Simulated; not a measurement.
# SrLi2SnS4 (I-42m): G0W0 levels on several kinds of atomic data

Aim: G0W0 levels of SrLi2SnS4 (I-42m) at Γ with PAW set soft_1, hard PAW, norm-conserving and all-electron data.

Calculated with an electronic-structure code; G0W0 on PBE, plane waves, several kinds of atomic data.

Report form: the programs' logs are mostly left out.

## (1) Set-up

Symmetry: I-42m, No. 121, tetragonal system. Conventional cell: a = 6.659 Å, b = 6.659 Å, c = 7.918 Å, α = 90.00°, β = 90.00°, γ = 90.00°. Nearest to Li lie 4 S at 2.47 Å. Sr has 8 S at 3.08 to 3.25 Å nearest. Nearest to Sn lie 4 S at 2.37 Å. Nearest to S lie 1 Sn at 2.37 Å and 2 Li at 2.47 Å and 2 Sr at 3.08 to 3.25 Å. Farther neighbours and most contacts between anions are not listed.

The cell and positions come from the Crystallography Open Database and are kept as given unless a step says otherwise.

## (2) PAW set soft_1 data

Now the one-shot GW correction: screening in the RPA, then the self-energy of the levels asked for. This step takes PAW set soft_1 files.

This step: G0W0 on PBE, plane waves, PAW; PAW set soft_1.

Contents of input.yaml:

```yaml
crystal:
  lattice:
    - [-3.3295, 3.3295, 3.959]
    - [3.3295, -3.3295, 3.959]
    - [3.3295, 3.3295, -3.959]
  atoms:
    - { symbol: Li, position: [0.25, 0.75, 0.5] }
    - { symbol: Li, position: [0.75, 0.25, 0.5] }
    - { symbol: Sr, position: [0.5, 0.5, 0.0] }
    - { symbol: Sn, position: [0.0, 0.0, 0.0] }
    - { symbol: S, position: [0.03526, 0.03526, 0.4132] }
    - { symbol: S, position: [0.96474, 0.37794, 0.0] }
    - { symbol: S, position: [0.62206, 0.62206, 0.5868] }
    - { symbol: S, position: [0.37794, 0.96474, 0.0] }
kpoints:
  mp_grid: { grid: [2, 2, 2] }
hamiltonian:
  xc: pbe
  pseudopotentials: { kind: paw, paw: { folder: soft_1 } }
scf:
  occupations: { method: fixed }
gw:
  n_empty_bands: 732
  ecut_chi: 150.0
  qp_bands: [v6, c3]
  qp_kpoints: [[0, 0, 0]]
  screening: { model: contour_deformation }
```

Command:

```bash
$ dft run input.yaml --threads 3 --pin off --max-ram 92160MiB --backend cuda --events-out ev --progress --plain --runs-dir out --devices 1 --max-vram 13GiB
```

Wall time 11 s (1 × NVIDIA H100 80GB HBM3 (shared by 6 runs) with 3 threads of AMD EPYC 7R13 (Zen 3), shared host); peak memory 1.5 GiB.

This step gave:

```yaml
bands_summed: 759
rpa_eps_infinity_on_this_mesh_eigenvalues: 4.676, 4.815, 4.815
plane_waves_in_the_screening_matrix: 739
q_points_in_the_mesh: 8
least_direct_g0w0_gap_on_the_computed_points: 4.456 eV
```

## (3) Hard PAW data

This step: G0W0 on PBE, plane waves, PAW.

input.yaml: that of step 2 with these lines changed.

```diff
@@ -18,3 +18,3 @@
   xc: pbe
-  pseudopotentials: { kind: paw, paw: { folder: soft_1 } }
+  pseudopotentials: { kind: paw, source: dft }
 scf:
```

Run time: 18 s. Hardware: 1 × NVIDIA H100 80GB HBM3 (shared by 6 runs) with 3 threads; peak memory 2 GiB; 26 s of CPU time.

This step gave:

| Property | Result |
| --- | --- |
| bands summed | 763 |
| RPA ε∞ on this mesh (eigenvalues) | 4.676, 4.815, 4.815 |
| plane waves in the screening matrix | 739 |
| q-points in the mesh | 8 |
| least direct G0W0 gap on the computed points | 4.458 eV |

## (4) Norm-conserving data

This step: G0W0 on PBE, plane waves, norm-conserving pseudopotentials.

input.yaml: that of step 3 with these lines changed.

```diff
@@ -18,3 +18,3 @@
   xc: pbe
-  pseudopotentials: { kind: paw, source: dft }
+  pseudopotentials: { kind: nc }
 scf:
```

It took 18 s on 1 × NVIDIA H100 80GB HBM3 (shared by 6 runs) with 3 threads; peak memory 2.3 GiB; 23 s of CPU time.

Numbers from this step:

```
bands summed                                 : 759
RPA ε∞ on this mesh (eigenvalues)            : 4.672, 4.811, 4.811
plane waves in the screening matrix          : 739
least direct G0W0 gap on the computed points : 4.463 eV
```

## (5) All-electron data

This step: G0W0 on PBE, plane waves, all-electron datasets made for the crystal.

input.yaml: that of step 4 with these lines changed.

```diff
@@ -18,3 +18,3 @@
   xc: pbe
-  pseudopotentials: { kind: nc }
+  pseudopotentials: { kind: all_electron }
 scf:
```

The job ended after 57 s (1 × NVIDIA H100 80GB HBM3 (shared by 6 runs) with 3 threads; peak memory 7.8 GiB; 89 s of CPU time).

This step gave:

```yaml
bands_summed: 811
rpa_eps_infinity_on_this_mesh_eigenvalues: 4.674, 4.813, 4.813
plane_waves_in_the_screening_matrix: 739
least_direct_g0w0_gap_on_the_computed_points: 4.464 eV
```

## (6) The levels at Γ

PBE levels at Γ, in eV from the top filled level at Γ, which need not be the valence top:

```tsv
band	PAW set soft_1	hard PAW	norm-conserving	all-electron
v6	-1.336	-1.335	-1.332	-1.335
v5	-0.611	-0.611	-0.608	-0.610
v4	-0.599	-0.599	-0.596	-0.599
v3	-0.083	-0.083	-0.083	-0.083
v2	0.000	0.000	0.000	0.000
v1	0.000	0.000	0.000	0.000
c1	3.076	3.076	3.074	3.080
c2	4.308	4.308	4.312	4.308
c3	5.055	5.054	5.054	5.053
```

G0W0 levels at Γ, in eV from the top filled level at Γ, which need not be the valence top:

```tsv
band	PAW set soft_1	hard PAW	norm-conserving	all-electron
v6	-1.463	-1.469	-1.462	-1.464
v5	-0.674	-0.675	-0.674	-0.672
v4	-0.690	-0.694	-0.692	-0.689
v3	-0.090	-0.091	-0.089	-0.090
v2	0.000	0.000	0.000	0.000
v1	0.000	0.000	0.000	0.000
c1	4.456	4.458	4.463	4.464
c2	5.598	5.596	5.603	5.614
c3	6.327	6.321	6.324	6.331
```

Times are wall times on 1 × NVIDIA H100 80GB HBM3 (shared by 6 runs) with 3 threads of AMD EPYC 7R13 (Zen 3), shared host, good to a factor of about two.

```tsv
data	cutoff (eV)	plane waves	electrons	time	host memory (GiB)
PAW set soft_1	420	3445	54.0	11 s	1.5
hard PAW	780	8647	62.0	18 s	2.0
norm-conserving	1034	13293	54.0	18 s	2.3
all-electron	2805	59275	158.0	57 s	7.8
```

## (7) What came out

```yaml
paw_set_soft_1: direct gap at Γ 4.46 eV (start 3.08 eV)
hard_paw: direct gap at Γ 4.46 eV (start 3.08 eV)
norm_conserving: direct gap at Γ 4.46 eV (start 3.07 eV)
all_electron: direct gap at Γ 4.46 eV (start 3.08 eV)
settings: 2×2×2 mesh, 732 empty bands, screening to 150 eV
```

**Reading.** Against the all-electron run, the direct G0W0 gap at Γ differs by −0.01 eV (PAW set soft_1), −0.01 eV (hard PAW) and −0.001 eV (norm-conserving), and the starting gap by −0.004, −0.004 and −0.01 eV. The largest difference in any level is −0.02 eV, for c2 on hard PAW data. All runs share mesh, empty bands and screening cutoff, which are modest; harder data converge more slowly in bands, so part of the differences is basis error. The many-body steps are scalar-relativistic: spin-orbit coupling is not in them.

[Paths, hosts, dates, memory and timing lines, banners, echoed tables and standing remarks are left out of the program output.]

[Logs are printed without paths, hosts, clocks, repeated set-up lines and the standing remarks that a program may print on its own settings, such as how far it seeks lower states.]

[Runs of the session that timed out or met a known fault of the program may be left out.]

[Cells called generated may have been cut or substituted from an entry of the Crystallography Open Database or the Materials Project.]

[Hosts, paths, dates, database ids (printed as entryN), source tags and the programs' standing remarks are cut or masked in the printed files.]
